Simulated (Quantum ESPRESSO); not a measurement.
# Energy-loss spectra of SnSe2 at finite momentum

What would EELS show for SnSe2 at finite q?

Calculated with Quantum ESPRESSO 7.5; DFT, PBE, plane waves with norm-conserving potentials (PseudoDojo), scalar-relativistic, Liouville-Lanczos linear response at finite momentum transfer.

Most raw output is cut from this account.

## (1) Set-up

Symmetry: P-3m1, No. 164, trigonal system. Conventional cell: a = 3.811 Å, b = 3.811 Å, c = 6.136 Å, α = 90.00°, β = 90.00°, γ = 120.00°. Nearest to Sn lie 6 Se at 2.68 Å. Se has 3 Sn at 2.68 Å nearest. Farther neighbours and most contacts between anions are not listed.

Coordinates:

```cif
data_structure
_symmetry_space_group_name_H-M 'P-3m1'
_symmetry_Int_Tables_number 164
_cell_length_a 3.8110
_cell_length_b 3.8110
_cell_length_c 6.1360
_cell_angle_alpha 90.000
_cell_angle_beta 90.000
_cell_angle_gamma 120.000
_cell_volume 77.18
loop_
_atom_site_label
_atom_site_type_symbol
_atom_site_symmetry_multiplicity
_atom_site_Wyckoff_symbol
_atom_site_fract_x
_atom_site_fract_y
_atom_site_fract_z
_atom_site_occupancy
Sn1 Sn 1 a 0.00000 0.00000 0.00000 1
Se1 Se 2 d 0.66667 0.33333 0.75100 1
```

## (2) Ground state

The self-consistent density comes first; it also tells whether there is a gap, which decides the occupations and the need for a Drude term.

This step: DFT, PBE, plane waves with norm-conserving potentials (PseudoDojo), scalar-relativistic, ground state (Quantum ESPRESSO 7.5).

scf.in

```
&control
  calculation = 'scf'
  prefix = 'x'
  outdir = './tmp'
  pseudo_dir = './'
  verbosity = 'high'
/
&system
  ibrav = 0
  nat = 3
  ntyp = 2
  ecutwfc = 70
  occupations = 'smearing'
  smearing = 'fd'
  degauss = 0.003675
  nbnd = 27
/
&electrons
  conv_thr = 1e-09
  electron_maxstep = 100
/
ATOMIC_SPECIES
  Sn 1.0 Sn.upf
  Se 1.0 Se.upf
CELL_PARAMETERS angstrom
  3.810999999987 0.000000000000 0.000000000000
  -1.905499999994 3.300422813811 0.000000000000
  0.000000000000 0.000000000000 6.136000000000
ATOMIC_POSITIONS crystal
  Sn 0.000000000000 0.000000000000 0.000000000000
  Se 0.666666666667 0.333333333333 0.751000000000
  Se 0.333333333333 0.666666666667 0.249000000000
K_POINTS automatic
  7 7 4 0 0 0
```

Command:

```console
> mpirun -n 4 pw.x -nk 4 -in scf.in
```

Wall time 25 s (4 MPI ranks of Arm Neoverse N1, shared host); peak memory 0.1 GiB; 99 s of CPU time.

This step gave:

- total energy: -642.6 Ry
- gap on the k-mesh: 0.7865 eV
- direct gap on the mesh: 1.063 eV

There is a gap, 0.79 eV on this mesh (points off the mesh can give less).

## (3) Ground state with the final occupations

With the gap or the metal settled, the ground state is repeated with the fitting occupations, and the later steps take its density.

scf.in, as its differences from that of step 2:

```diff
@@ -12,6 +12,3 @@
   ecutwfc = 70
-  occupations = 'smearing'
-  smearing = 'fd'
-  degauss = 0.003675
-  nbnd = 27
+  occupations = 'fixed'
 /
```

Command:

```console
> mpirun -n 4 pw.x -nk 4 -in scf.in
```

The job ended after 24 s (4 MPI ranks; peak memory 0.09 GiB; 95 s of CPU time).

## (4) Loss function, TDDFT

At finite momentum transfer the loss function −Im 1/ε shows plasmons and single-particle transitions.

This step: DFT, PBE, plane waves with norm-conserving potentials (PseudoDojo), scalar-relativistic, Liouville-Lanczos linear response at finite momentum transfer (Quantum ESPRESSO 7.5).

eels.in

```
&lr_input
  prefix = 'x'
  outdir = './tmp'
  restart = .false.
/
&lr_control
  calculator = 'lanczos'
  itermax = 300
  q1 = 0.18196
  q2 = 0.0
  q3 = 0.0
  approximation = 'TDDFT'
  pseudo_hermitian = .true.
/
```

spectrum.in

```
&lr_input
  prefix = 'x'
  outdir = './tmp'
  eels = .true.
  itermax0 = 300
  itermax = 20000
  extrapolation = 'osc'
  epsil = 0.02205
  units = 1
  start = 0.0
  end = 40
  increment = 0.08
/
```

Command:

```console
> mpirun -n 4 turbo_eels.x -nk 4 -in eels.in
> turbo_spectrum.x -in spectrum.in
```

It took 20 min on 4 MPI ranks; peak memory 0.62 GiB.

This step gave:

| Quantity | Value |
| --- | --- |
| f-sum rule violated by | 70.18 % |
| centre of weight of the strongest loss peak in the window | 17.15 eV |

|q| = 0.30 Å⁻¹. The momentum lies along (1.00, 0.00, 0.00); sum at mesh points, not converged in k. Loss function −Im 1/ε(q,E), q = 0.30 Å⁻¹ against energy loss; read off at these points:

energy loss (eV), loss function −Im 1/ε(q,E), q = 0.30 Å⁻¹ and a bar:
```
      0.0       0.00 
      1.0       0.00 
      2.0       0.00 
      3.0       0.01 
      4.0       0.01 
      5.0       0.03 
      6.0       0.09 #
      7.0       0.15 ##
      8.0       0.21 ##
      9.0       0.27 ###
     10.0       0.34 ####
     11.0       0.43 #####
     12.0       0.55 ######
     13.0       0.73 ########
     14.0       1.00 ############
     15.0       1.44 #################
     16.0       2.07 ########################
     17.0       2.55 ##############################
     17.2       2.57 ##############################
     18.0       2.29 ###########################
     19.0       1.60 ###################
     20.0       1.07 #############
     21.0       0.76 #########
     22.0       0.59 #######
     23.0       0.49 ######
     24.0       0.44 #####
     25.0       0.41 #####
     26.0       0.39 #####
     27.0       0.37 ####
     28.0       0.34 ####
     29.0       0.30 ####
     30.0       0.26 ###
     31.0       0.22 ###
     32.0       0.19 ##
     33.0       0.16 ##
     34.0       0.14 ##
     35.0       0.12 #
     36.0       0.11 #
     37.0       0.09 #
     38.0       0.08 #
     39.0       0.08 #
     40.0       0.07 #
```

The loss function −Im 1/ε(q,E), q = 0.30 Å⁻¹ has its highest peak at 17.2 eV.

## (5) Loss function, RPA

The inverse dielectric function at finite momentum is what electrons and inelastic X-rays measure.

eels.in, as its differences from that of step 4:

```diff
@@ -11,3 +11,3 @@
   q3 = 0.0
-  approximation = 'TDDFT'
+  approximation = 'RPA_with_CLFE'
   pseudo_hermitian = .true.
```

spectrum.in is that of step 4.

The job ended after 20 min (4 MPI ranks; peak memory 0.61 GiB; 81 min of CPU time).

This step gave:

```
f-sum rule violated by                                    : 70.31 %
centre of weight of the strongest loss peak in the window : 17.03 eV
```

|q| = 0.30 Å⁻¹. The momentum lies along (1.00, 0.00, 0.00); sum at mesh points, not converged in k. Table of loss function −Im 1/ε(q,E), q = 0.30 Å⁻¹ by energy loss; read off at these points:

energy loss (eV), loss function −Im 1/ε(q,E), q = 0.30 Å⁻¹ and a bar:
```
        0       0.00 
        1       0.00 
        2       0.00 
        3       0.01 
        4       0.01 
        5       0.03 
        6       0.09 #
        7       0.16 ##
        8       0.21 ###
        9       0.27 ####
       10       0.35 #####
       11       0.44 ######
       12       0.57 #######
       13       0.76 ##########
       14       1.04 ##############
       15       1.46 ###################
       16       1.99 ##########################
       17       2.30 ##############################
       18       2.03 ##########################
       19       1.49 ###################
       20       1.05 ##############
       21       0.78 ##########
       22       0.61 ########
       23       0.52 #######
       24       0.47 ######
       25       0.44 ######
       26       0.42 #####
       27       0.40 #####
       28       0.37 #####
       29       0.33 ####
       30       0.29 ####
       31       0.24 ###
       32       0.21 ###
       33       0.17 ##
       34       0.15 ##
       35       0.13 ##
       36       0.11 #
       37       0.10 #
       38       0.09 #
       39       0.08 #
       40       0.07 #
```

The centre of weight of the strongest loss peak goes from 17.2 to 17.0 eV, at about the same cost.

## (6) What came out

* centre of weight of the strongest loss peak in the window (loss function, TDDFT, q = 0.30 per Å): 17.2 eV
* centre of weight of the strongest loss peak in the window (loss function, RPA, q = 0.30 per Å): 17.0 eV

In words: The centre of weight of the loss peak changes by under 1 % in “loss function, RPA”. At q = 0.30 Å⁻¹ the loss function has distinct maxima near 17.2 eV. Heights and fine structure depend on the k-mesh and the broadening typed, and on the length of the Lanczos chain. The window ends at 40 eV, and stronger loss can lie above it. Excitons are missing, and the PBE gap shifts the onset of loss.

[Machine, clock, banner and «Message from routine» lines are left out of the logs.]

[Logs are printed without paths, hosts, clocks, repeated set-up lines and the standing remarks that a program may print on its own settings, such as how far it seeks lower states.]

[Hosts, paths, dates, database ids (printed as entryN), source tags and the programs' standing remarks are cut or masked in the printed files.]
